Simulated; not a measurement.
## F_N in AlN (F-43m), charge −1

How does the lattice of AlN (F-43m) respond to F_N at charge −1, and which states lie at the filling edge? The model is a cell of 54 host atoms with 1 N taken out and 1 F put in.

Program: an electronic-structure code. Level of theory: plane-wave PAW DFT, r2SCAN; relaxation and single points of a defect supercell at fixed charge in a uniform background. Results are calculated unless marked as measured.

## Step 1: The structure

The cell holds 54 atoms: 27 Al, 26 N and 1 F. Its edges and angles: a = 9.270 Å, b = 9.270 Å, c = 9.270 Å, α = 60.0°, β = 60.0°, γ = 60.0°. It derives from AlN (space group F-43m). Nearest the centre at fractional (0.417, 0.417, 0.417): F28 at 0.00 Å, Al27 at 1.89 Å, Al29 at 1.89 Å, Al33 at 1.89 Å, Al45 at 1.89 Å, N16 at 3.09 Å, N24 at 3.09 Å, N12 at 3.09 Å. The cell carries charge −1.

As a file:

```xyz
54
Lattice="0.0000 6.5546 6.5546 6.5546 0.0000 6.5546 6.5546 6.5546 0.0000" Properties=species:S:1:pos:R:3 pbc="T T T"
Al    0.0000    0.0000    0.0000
N     1.0924    1.0924    1.0924
Al    2.1849    2.1849    0.0000
N     3.2773    3.2773    1.0924
Al    4.3698    4.3698    0.0000
N     5.4622    5.4622    1.0924
Al    2.1849    0.0000    2.1849
N     3.2773    1.0924    3.2773
Al    4.3698    2.1849    2.1849
N     5.4622    3.2773    3.2773
Al    6.5546    4.3698    2.1849
N     7.6471    5.4622    3.2773
Al    4.3698    0.0000    4.3698
N     5.4622    1.0924    5.4622
Al    6.5546    2.1849    4.3698
N     7.6471    3.2773    5.4622
Al    8.7395    4.3698    4.3698
N     9.8320    5.4622    5.4622
Al    0.0000    2.1849    2.1849
N     1.0924    3.2773    3.2773
Al    2.1849    4.3698    2.1849
N     3.2773    5.4622    3.2773
Al    4.3698    6.5546    2.1849
N     5.4622    7.6471    3.2773
Al    2.1849    2.1849    4.3698
N     3.2773    3.2773    5.4622
Al    4.3698    4.3698    4.3698
F     5.4622    5.4622    5.4622
Al    6.5546    6.5546    4.3698
N     7.6471    7.6471    5.4622
Al    4.3698    2.1849    6.5546
N     5.4622    3.2773    7.6471
Al    6.5546    4.3698    6.5546
N     7.6471    5.4622    7.6471
Al    8.7395    6.5546    6.5546
N     9.8320    7.6471    7.6471
Al    0.0000    4.3698    4.3698
N     1.0924    5.4622    5.4622
Al    2.1849    6.5546    4.3698
N     3.2773    7.6471    5.4622
Al    4.3698    8.7395    4.3698
N     5.4622    9.8320    5.4622
Al    2.1849    4.3698    6.5546
N     3.2773    5.4622    7.6471
Al    4.3698    6.5546    6.5546
N     5.4622    7.6471    7.6471
Al    6.5546    8.7395    6.5546
N     7.6471    9.8320    7.6471
Al    4.3698    4.3698    8.7395
N     5.4622    5.4622    9.8320
Al    6.5546    6.5546    8.7395
N     7.6471    7.6471    9.8320
Al    8.7395    8.7395    8.7395
N     9.8320    9.8320    9.8320
```

Screening for the image-charge correction: ε∞ = 4.64, ε0 = 8.52, computed on the host (DFPT, PBEsol, on the r2SCAN cell), and a cell off the functional's own equilibrium shifts the ionic part.

The cell's shortest repeat is 9.3 Å.

Spin is on, and the cell's moment is fixed at 1 μB.

## Step 2: Relaxation, r2SCAN

Each atom starts 0.05 Å or so off its site in a random direction: a symmetric start keeps its symmetry, and would miss off-centre moves and Jahn–Teller distortions. Forces are taken at one point at (¼, ¼, ¼). The cell holds 1 electron more than the neutral one, with a uniform background that keeps it neutral on the whole. The electron count is odd, so at least one spin is unpaired; this run locks the moment at 1 μB.

Input file qm1_M1.relax/input.yaml:

```yaml
crystal:
  lattice:
    - [0.0, 6.55463774, 6.55463774]
    - [6.55463774, 0.0, 6.55463774]
    - [6.55463774, 6.55463774, 0.0]
  atoms:
    - { symbol: Al, position: [0.0, 0.0, 0.0] }
    - { symbol: "N", position: [0.08333333, 0.08333333, 0.08333333] }
    - { symbol: Al, position: [0.0, 0.0, 0.33333333] }
    - { symbol: "N", position: [0.08333333, 0.08333333, 0.41666667] }
    - { symbol: Al, position: [0.0, 0.0, 0.66666667] }
    - { symbol: "N", position: [0.08333333, 0.08333333, 0.75] }
    - { symbol: Al, position: [0.0, 0.33333333, 0.0] }
    - { symbol: "N", position: [0.08333333, 0.41666667, 0.08333333] }
    - { symbol: Al, position: [0.0, 0.33333333, 0.33333333] }
    - { symbol: "N", position: [0.08333333, 0.41666667, 0.41666667] }
    - { symbol: Al, position: [0.0, 0.33333333, 0.66666667] }
    - { symbol: "N", position: [0.08333333, 0.41666667, 0.75] }
    - { symbol: Al, position: [0.0, 0.66666667, 0.0] }
    - { symbol: "N", position: [0.08333333, 0.75, 0.08333333] }
    - { symbol: Al, position: [0.0, 0.66666667, 0.33333333] }
    - { symbol: "N", position: [0.08333333, 0.75, 0.41666667] }
    - { symbol: Al, position: [0.0, 0.66666667, 0.66666667] }
    - { symbol: "N", position: [0.08333333, 0.75, 0.75] }
    - { symbol: Al, position: [0.33333333, 0.0, 0.0] }
    - { symbol: "N", position: [0.41666667, 0.08333333, 0.08333333] }
    - { symbol: Al, position: [0.33333333, 0.0, 0.33333333] }
    - { symbol: "N", position: [0.41666667, 0.08333333, 0.41666667] }
    - { symbol: Al, position: [0.33333333, 0.0, 0.66666667] }
    - { symbol: "N", position: [0.41666667, 0.08333333, 0.75] }
    - { symbol: Al, position: [0.33333333, 0.33333333, 0.0] }
    - { symbol: "N", position: [0.41666667, 0.41666667, 0.08333333] }
    - { symbol: Al, position: [0.33333333, 0.33333333, 0.33333333] }
    - { symbol: F, position: [0.41666667, 0.41666667, 0.41666667] }
    - { symbol: Al, position: [0.33333333, 0.33333333, 0.66666667] }
    - { symbol: "N", position: [0.41666667, 0.41666667, 0.75] }
    - { symbol: Al, position: [0.33333333, 0.66666667, 0.0] }
    - { symbol: "N", position: [0.41666667, 0.75, 0.08333333] }
    - { symbol: Al, position: [0.33333333, 0.66666667, 0.33333333] }
    - { symbol: "N", position: [0.41666667, 0.75, 0.41666667] }
    - { symbol: Al, position: [0.33333333, 0.66666667, 0.66666667] }
    - { symbol: "N", position: [0.41666667, 0.75, 0.75] }
    - { symbol: Al, position: [0.66666667, 0.0, 0.0] }
    - { symbol: "N", position: [0.75, 0.08333333, 0.08333333] }
    - { symbol: Al, position: [0.66666667, 0.0, 0.33333333] }
    - { symbol: "N", position: [0.75, 0.08333333, 0.41666667] }
    - { symbol: Al, position: [0.66666667, 0.0, 0.66666667] }
    - { symbol: "N", position: [0.75, 0.08333333, 0.75] }
    - { symbol: Al, position: [0.66666667, 0.33333333, 0.0] }
    - { symbol: "N", position: [0.75, 0.41666667, 0.08333333] }
    - { symbol: Al, position: [0.66666667, 0.33333333, 0.33333333] }
    - { symbol: "N", position: [0.75, 0.41666667, 0.41666667] }
    - { symbol: Al, position: [0.66666667, 0.33333333, 0.66666667] }
    - { symbol: "N", position: [0.75, 0.41666667, 0.75] }
    - { symbol: Al, position: [0.66666667, 0.66666667, 0.0] }
    - { symbol: "N", position: [0.75, 0.75, 0.08333333] }
    - { symbol: Al, position: [0.66666667, 0.66666667, 0.33333333] }
    - { symbol: "N", position: [0.75, 0.75, 0.41666667] }
    - { symbol: Al, position: [0.66666667, 0.66666667, 0.66666667] }
    - { symbol: "N", position: [0.75, 0.75, 0.75] }
  host:
    repeats: [3, 3, 3]
    atoms:
      - { symbol: Al, position: [0.0, 0.0, 0.0] }
      - { symbol: "N", position: [0.25, 0.25, 0.25] }
total_charge: -1
basis:
  ecutwfc: 500
  xc_grid: 2
hamiltonian:
  xc: r2scan
kpoints:
  mp_grid: { grid: [1, 1, 1], shift: [0.25, 0.25, 0.25] }
magnetization:
  spin_polarized: true
  initial_magnetization: 1
  spin_locking: { lock_magnetization: hard }
scf:
  occupations: { method: fixed }
  max_iter: 80
output:
  forces: true
  charged_corrections:
    epsilon: 4.64
    static_epsilon: 8.52
    defect_position: [0.416667, 0.416667, 0.416667]
relax:
  f_tol: 0.02
  max_steps: 80
  random_displacement: { amplitude: 0.05, seed: 3288 }
checkpoint:
  write: "../qm1_M1.relax.run"
  compress: false
  write_wavefunctions: true
  write_every: 100000
```

Started as:

```console
dft run input.yaml --threads 4 --pin off --max-ram 7536MiB --backend cpu --events-out ev --progress --plain --runs-dir out
```

Numbers of over 12 decimals in the logs are rounded to 6 here.

Output:

```text
[... repeated set-up lines and file paths are left out, and long positions are rounded to six places ...]
Warning: This run holds its total moment fixed (magnetization.spin_locking.lock_magnetization: hard) and mixes its density by anderson or broyden (scf.mixing.algorithm, typed or taken by auto). [...]
Engine: dft, aarch64-unknown-linux-gnu
Pseudopotentials: kind: paw
Pseudopotential: Al, paw, valence charge 3, recommended cutoff 500 eV (meta_gga), Al.paw
Pseudopotential: N, paw, valence charge 5, recommended cutoff 500 eV (meta_gga), N.paw
Pseudopotential: F, paw, valence charge 7, recommended cutoff 500 eV (meta_gga), F.paw
Functional definition: r2SCAN
  parameter k0 = 0.174
  parameter k1 = 0.065
  parameter a1 = 4.9479
  exchange = r2scan_x(k0 = k0, k1 = k1, a1 = a1)
  correlation = r2scan_c
Crystal: 54 atoms, lattice volume = 563.217 Å³
Basis set: ecut = 500 eV, 14331 PW (Γ), exchange–correlation on 144×144×144 points (8 copies of the dense FFT grid, shifted against one another)
Bands: 164, of which v1, the nominal top of the filled ones, is band 110 counted from 1 (109 counted from 0)
Symmetry: 1 space group operations
k-points: 1
Non-local potential: Al, projectors of the file, l = 0: 2, l = 1: 2, l = 2: 1
Non-local potential: N, projectors of the file, l = 0: 2, l = 1: 2, l = 2: 1
Non-local potential: F, projectors of the file, l = 0: 2, l = 1: 2, l = 2: 1
PAW form: soft (Blöchl's): semilocal exchange-correlation on the pseudo side does not see the compensation charge
PAW frozen core: Al, regenerated for the run's functional (the file was generated under x = pbe(κ = 0.804, μ = 0.219515), c = pbe(β = 0.066725))
PAW frozen core: N, regenerated for the run's functional (the file was generated under x = pbe(κ = 0.804, μ = 0.219515), c = pbe(β = 0.066725))
PAW frozen core: F, regenerated for the run's functional (the file was generated under x = pbe(κ = 0.804, μ = 0.219515), c = pbe(β = 0.066725))
PAW one-centre angular grid: Al, 302 points (default); XC on 160 Gauss nodes
PAW one-centre angular grid: N, 302 points (default); XC on 160 Gauss nodes
PAW one-centre angular grid: F, 302 points (default); XC on 160 Gauss nodes
Initial density: superposition of atomic densities (chi_scale 0.1, normalization cell, long waves kept (reshape's long-wave potential 0.46 eV rms))
Starting moments: Σ|m| = 1 μB on 54 of 54 sites
Initial wavefunctions: pseudopotential atomic-orbital guess
Functional: x = r2scan, c = r2scan; τ floored in thin density (d = 2e-4 eV/Å³)
SCF iter   1: F=—  HF=-25513.614573 eV  |F-HF|=—  |Δ(HF+E_count)|=         —  Δρ=7.81e-2 (↑7.70e-2 ↓7.81e-2)  dr2=1.89e2  dr2_τ=4.18e0  dr2_m=1.20e-2  M=1.000 μB ∫|m|=1.001 μB  β_m=1.20  ethr=3.10e-3  ⟨swp⟩=5.0  Hψ=1074  notcnv=0  defer=104
preconditioner: auto → Resta (q_TF=auto, 2.331 Å⁻¹)  ε∞=3.3  [insulator: Δε(μ)=0.144 eV  Ē_g=15.322 eV  n_scr=112 (ndim 8)  ℏωp=23.2 eV  f_vac=0.000  ε∞_Penn≈3.3]
spin=Collinear: Resta preconditioning applied to the charge; magnetization (m = ρ↑ − ρ↓) channel mixes plain (no charge-response kernel on spin).
SCF iter   2: F=—  HF=-25477.015581 eV  |F-HF|=—  |Δ(HF+E_count)|=    3.66e1  Δρ=3.49e-2 (↑3.49e-2 ↓3.49e-2)  dr2=4.30e1  dr2_τ=4.24e-1  dr2_m=2.63e-3  M=1.000 μB ∫|m|=1.139 μB  β_m=1.20  ethr=3.10e-3  ⟨swp⟩=3.0  Hψ=754  notcnv=0  defer=104  κ⁻¹=1.0e0(r=1)
SCF iter   3: F=—  HF=-25470.407076 eV  |F-HF|=—  |Δ(HF+E_count)|=    6.61e0  Δρ=1.92e-2 (↑1.92e-2 ↓1.92e-2)  dr2=6.45e0  dr2_τ=7.69e-2  dr2_m=1.42e-3  M=1.000 μB ∫|m|=1.187 μB  β_m=1.20  ethr=3.10e-3  ⟨swp⟩=3.0  Hψ=594  notcnv=0  defer=104  κ⁻¹=7.3e-2(r=2)
SCF iter   4: F=—  HF=-25470.558257 eV  |F-HF|=—  |Δ(HF+E_count)|=   1.51e-1  Δρ=1.27e-2 (↑1.27e-2 ↓1.25e-2)  dr2=1.95e0  dr2_τ=2.83e-2  dr2_m=1.80e-3  M=1.000 μB ∫|m|=1.174 μB  β_m=1.20  ethr=2.95e-3  ⟨swp⟩=2.0  Hψ=356  notcnv=0  defer=104  κ⁻¹=5.6e-3(r=3)
SCF iter   5: F=—  HF=-25470.679475 eV  |F-HF|=—  |Δ(HF+E_count)|=   1.21e-1  Δρ=3.47e-3 (↑3.47e-3 ↓3.38e-3)  dr2=2.66e-1  dr2_τ=2.38e-3  dr2_m=1.28e-3  M=1.000 μB ∫|m|=1.232 μB  β_m=1.20  ethr=8.91e-4  ⟨swp⟩=3.0  Hψ=465  notcnv=0  defer=105  κ⁻¹=5.9e-4(r=4)
SCF iter   6: F=—  HF=-25470.707617 eV  |F-HF|=—  |Δ(HF+E_count)|=   2.81e-2  Δρ=1.50e-3 (↑1.50e-3 ↓1.44e-3)  dr2=8.23e-2  dr2_τ=3.08e-4  dr2_m=4.96e-4  M=1.000 μB ∫|m|=1.322 μB  β_m=1.20  ethr=1.21e-4  ⟨swp⟩=3.0  Hψ=463  notcnv=0  defer=105  κ⁻¹=2.1e-4(r=5)
SCF iter   7: F=—  HF=-25470.719352 eV  |F-HF|=—  |Δ(HF+E_count)|=   1.17e-2  Δρ=7.13e-4 (↑6.47e-4 ↓7.13e-4)  dr2=1.27e-2  dr2_τ=9.54e-5  dr2_m=1.48e-4  M=1.000 μB ∫|m|=1.444 μB  β_m=1.20  ethr=3.76e-5  ⟨swp⟩=4.0  Hψ=468  notcnv=0  defer=105  κ⁻¹=7.3e-5(r=6)
SCF iter   8: F=—  HF=-25470.722362 eV  |F-HF|=—  |Δ(HF+E_count)|=   3.01e-3  Δρ=3.70e-4 (↑3.52e-4 ↓3.70e-4)  dr2=3.54e-3  dr2_τ=1.77e-5  dr2_m=7.84e-5  M=1.000 μB ∫|m|=1.463 μB  β_m=1.20  ethr=5.82e-6  ⟨swp⟩=2.5  Hψ=463  notcnv=0  defer=105  κ⁻¹=1.6e-5(r=7)
SCF iter   9: F=—  HF=-25470.723454 eV  |F-HF|=—  |Δ(HF+E_count)|=   1.09e-3  Δρ=2.25e-4 (↑2.25e-4 ↓2.10e-4)  dr2=1.27e-3  dr2_τ=7.37e-6  dr2_m=1.68e-5  M=1.000 μB ∫|m|=1.443 μB  β_m=1.20  ethr=1.62e-6  ⟨swp⟩=3.0  Hψ=510  notcnv=0  defer=105  κ⁻¹=3.6e-6(r=8)
[...]
relax step  20: F+E_penalty+E_count = -25474.62228589 eV  Δ(F+E_penalty+E_count) = -6.749e-4 eV  max|allowed force component| = 4.161e-2 eV/Å  Δτ_max = 0.0048 Å  (8 SCF iters, dr2 threshold 4.78e-7 eV, accepted)
[...]
relax step  21: F+E_penalty+E_count = -25474.62240897 eV  Δ(F+E_penalty+E_count) = -1.231e-4 eV  max|allowed force component| = 1.415e-2 eV/Å  Δτ_max = 0.0034 Å  (8 SCF iters, accepted)
NSCF: frozen V_eff on 1 k-points
the band table was solved once a step of the walk had ended and its energy, with any forces and stress, was formed, with the checks that follow a solve (1940 applications of the Hamiltonian). They found nothing against the state; [...]
iter 1 solved again at ethr=3.37e-12 eV; its pass at ethr=3.10e-3 eV (dr2=7.38e-9 eV) is discarded
SCF iter   1: F=—  HF=-25474.622409 eV  |F-HF|=—  |Δ(HF+E_count)|=         —  Δρ=6.39e-7 (↑6.39e-7 ↓6.15e-7)  dr2=7.38e-9  dr2_τ=8.80e-11  dr2_m=1.08e-10  M=1.000 μB ∫|m|=1.260 μB  β_m=1.20  ethr=3.37e-12  ⟨swp⟩=1.0  Hψ=914  notcnv=0
SCF iter   2: F=-25474.622409 eV  HF=-25474.622409 eV  |F-HF|=3.82e-10  |Δ(HF+E_count)|=  8.91e-10  Δρ=4.54e-7 (↑4.54e-7 ↓4.52e-7)  dr2=4.03e-9  dr2_τ=3.81e-11  dr2_m=5.16e-12  M=1.000 μB ∫|m|=1.260 μB  ethr=3.37e-12  ⟨swp⟩=2.5  Hψ=556  notcnv=0
SCF 22 converged in 2 iterations: F = -25474.622409 eV  dr2 = 4.03e-9
NSCF: frozen V_eff on 1 k-points
the band table was solved once a step of the walk had ended and its energy, with any forces and stress, was formed, with the checks that follow a solve (1291 applications of the Hamiltonian). They found nothing against the state; [...]
SCF converged after 2 iterations
Stability not checked: this state was not tested for a lower state beside it, because the mixer in use, unlike msr1, does not test its closes by its own steps (another_mixer; see scf.mixing.algorithm and scf.lower_state_search)
Magnetization: 1.0000 μB (110.0000 up, 109.0000 down)
Absolute magnetization: 1.2688 μB (∫|ρ↑−ρ↓|, with the PAW one-centre terms)
Spin contamination: 0.0260 ħ² per cell (⟨S²⟩ above its minimum at these occupations)
Per-site moments (μB) at R_I (Å): [(0.000446696, 0.778546), (0.000557641, 0.773753), (-0.000363197, 0.765530), [... 51 left out ...]
Free energy (F): -25474.622409 eV
Harris-Foulkes:  -25474.622409 eV  (|F-HF|=3.82e-10)
Internal energy: -25474.622409 eV  (E = F + TS)
E sigma→0 (E₀):  -25474.622409 eV
Fermi energy:    10.308745 (↑ 10.308745, ↓ 7.905649) eV
--- Per-component energies (eV) ---
  E_band       = 292.125413
  E_kinetic    = 4441.401947
  E_local      = -6674.544303  (includes V_loc(G=0)·N_el)
  E_nonlocal   = 1496.742745
  E_hartree    = 2401.454520
  E_xc         = -2698.560836
  E_vxc        = -3262.151855  (∫ρ·V_xc dr)
  E_paw        = -16343.869827  (= ΣΔE_a)
  E_vpaw       = -688.612408  (= ΣTr[D̂ρ^β])
  E_aug_tail   = 0.001499  (compensation charges beyond the density's cutoff)
  E_vtau       = 176.378835  (kinetic-family band-sum trace: ∫τ·v_τ [+ j·A + Jᵃ·Aᵃ] dr)
  E_ewald      = -8094.825167
  E_core_change = -2.422988  (= ΣΔE_core)
  E_smearing   = -0.000000  (= −TS)
  E_closure    = 0.000000  (closes the sum)
  E_deformation_potential = -17.163931  (in the stress; not in F)
  Σ components = -25474.622409   (vs F -25474.622409, Δ=0.00e0)
--- Forces (eV/Å), atoms counted from 1 ---
  atom   1  Al    -0.00175019     0.00077623     0.00076264
  atom   2  N     -0.00056759    -0.00041165     0.00158648
  [... 9 atoms left out ...]
  atom  12  N     -0.00511791    -0.00060282     0.00179456
  [... 3 atoms left out ...]
  atom  16  N      0.00085306     0.00020154     0.00045921
  [... 7 atoms left out ...]
  atom  24  N      0.00246671    -0.00302178     0.00531624
  [... 2 atoms left out ...]
  atom  27  Al     0.00024683    -0.00552455    -0.00026866
  atom  28  F      0.00951303     0.00568643    -0.01357725
  atom  29  Al     0.01313466     0.00369368     0.00516371
  atom  30  N     -0.00935510    -0.00415574    -0.00175994
  [... 1 atom left out ...]
  atom  32  N     -0.00165756    -0.00129329     0.00038856
  atom  33  Al    -0.00059416     0.00240219     0.00273561
  [... 11 atoms left out ...]
  atom  45  Al     0.00390228    -0.00824127     0.00668597
  [... 9 atoms left out ...]
  max |Σ_I F_I| component: 3.93e-2 eV/Å
--- Charged-cell corrections in eV (Makov–Payne, q = -1.000 e, ε = 8.520) ---
  F (periodic)     = -25474.622409  (uncorrected; the corrections below are reported, never added to it)
  E_corr1          = +0.295549  (monopole, q²α_M/2εL)
  F Makov-Payne    = -25474.326860  (F + E_corr1; no measured alignment; for a localised charge, not one spread in a band: unchecked)
  no potential alignment in this run, which stands beside a crystal: run the host's input off dft write-host-input, and read the two finished runs by dft place-levels (neither reads a slab, a wire or a sheet, whose cell leaves a vacuum)
--- Band table (eV) ---
  k-point 0 ↑: bands = ["-19.7440", "-8.8698", "-8.1630", "-7.8069", [... 156 left out ...] "18.3409", "18.4182", "18.6171", "18.8181"]
  k-point 0 ↓: bands = ["-19.7323", "-8.8537", "-8.1440", "-7.7824", [... 156 left out ...] "18.4371", "18.4624", "18.6533", "18.8585"]
--- Relaxed structure (21 steps of the walk, 21 accepted, 0 SCFs on fresh bases) ---
  F+E_penalty+E_count = -25474.62240897 eV   max|allowed force component| = 1.415e-2 eV/Å
  atoms:
    - { symbol: Al, position: [-0.002706, 0.002595, -0.003661] }
    - { symbol: N, position: [0.082259, 0.084834, 0.080171] }
    [... 9 atoms left out ...]
    - { symbol: N, position: [0.075120, 0.422231, 0.750604] }
    [... 3 atoms left out ...]
    - { symbol: N, position: [0.088982, 0.746750, 0.412866] }
    [... 7 atoms left out ...]
    - { symbol: N, position: [0.408358, 0.074434, 0.759705] }
    [... 2 atoms left out ...]
    - { symbol: Al, position: [0.329314, 0.336825, 0.342168] }
    - { symbol: F, position: [0.548724, 0.287976, 0.547737] }
    - { symbol: Al, position: [0.321846, 0.326662, 0.678860] }
    - { symbol: N, position: [0.402812, 0.424589, 0.760144] }
    [... 1 atom left out ...]
    - { symbol: N, position: [0.413213, 0.751909, 0.078314] }
    - { symbol: Al, position: [0.347639, 0.655350, 0.327168] }
    [... 11 atoms left out ...]
    - { symbol: Al, position: [0.676933, 0.345699, 0.318923] }
    [... 9 atoms left out ...]
```

The job ended after 6.2 min (4 threads of Arm Neoverse V1, shared host; peak memory 1.8 GiB).

Relaxation path:

```tsv
step	energy less that of the first step (eV)	largest force component (eV/Å)
1	0.0000	2.6395
2	-1.4068	1.4275
3	-2.5102	1.6265
4	-2.9222	1.3388
5	-3.1003	0.5329
6	-3.2005	0.4470
7	-3.2837	0.6196
8	-3.3936	0.4535
9	-3.4712	0.3759
10	-3.5653	0.4047
11	-3.6120	0.3921
12	-3.6524	0.3921
13	-3.7165	0.3388
14	-3.7706	0.3442
15	-3.8253	0.3944
16	-3.8626	0.3510
17	-3.8844	0.1785
18	-3.8934	0.0977
19	-3.8976	0.0462
20	-3.8983	0.0416
21	-3.8984	0.0142
```

The atoms that moved most (Å, from the sites as typed, ahead of the random displacement, the mean shift of all atoms taken out):

```tsv
atom	dx	dy	dz	length
F28	0.020	1.722	0.021	1.722
Al45	-0.009	-0.030	0.148	0.151
N46	-0.008	0.030	0.135	0.139
N30	0.123	-0.027	-0.040	0.132
Al29	0.040	0.002	-0.120	0.126
Al33	-0.110	0.051	0.019	0.123
N40	-0.102	-0.040	0.045	0.119
N24	0.010	0.007	-0.113	0.114
```

The largest force component ends at 0.0142 eV/Å, within the tolerance of 0.02 eV/Å. The energy fell by 3.90 eV, counted from the randomly displaced start.

Neighbours of F28 at the end:

```tsv
atom	distance (Å)
Al29	1.776
Al45	1.783
Al47	2.085
Al41	2.133
N30	2.330
N40	2.346
N46	2.351
N24	2.367
```

[end of part 1 of 2]

[Logs are printed without paths, hosts, clocks, repeated set-up lines and the standing remarks that a program may print on its own settings, such as how far it seeks lower states.]

[Hosts, paths, dates, database ids (printed as entryN), source tags and the programs' standing remarks are cut or masked in the printed files.]

[A defect's name tells the site on which it was built; relaxed atoms can leave that site.]

[For some hosts the program warned that the k-mesh of the response run may be too coarse for force constants and the static dielectric constant; such warnings are not shown here.]
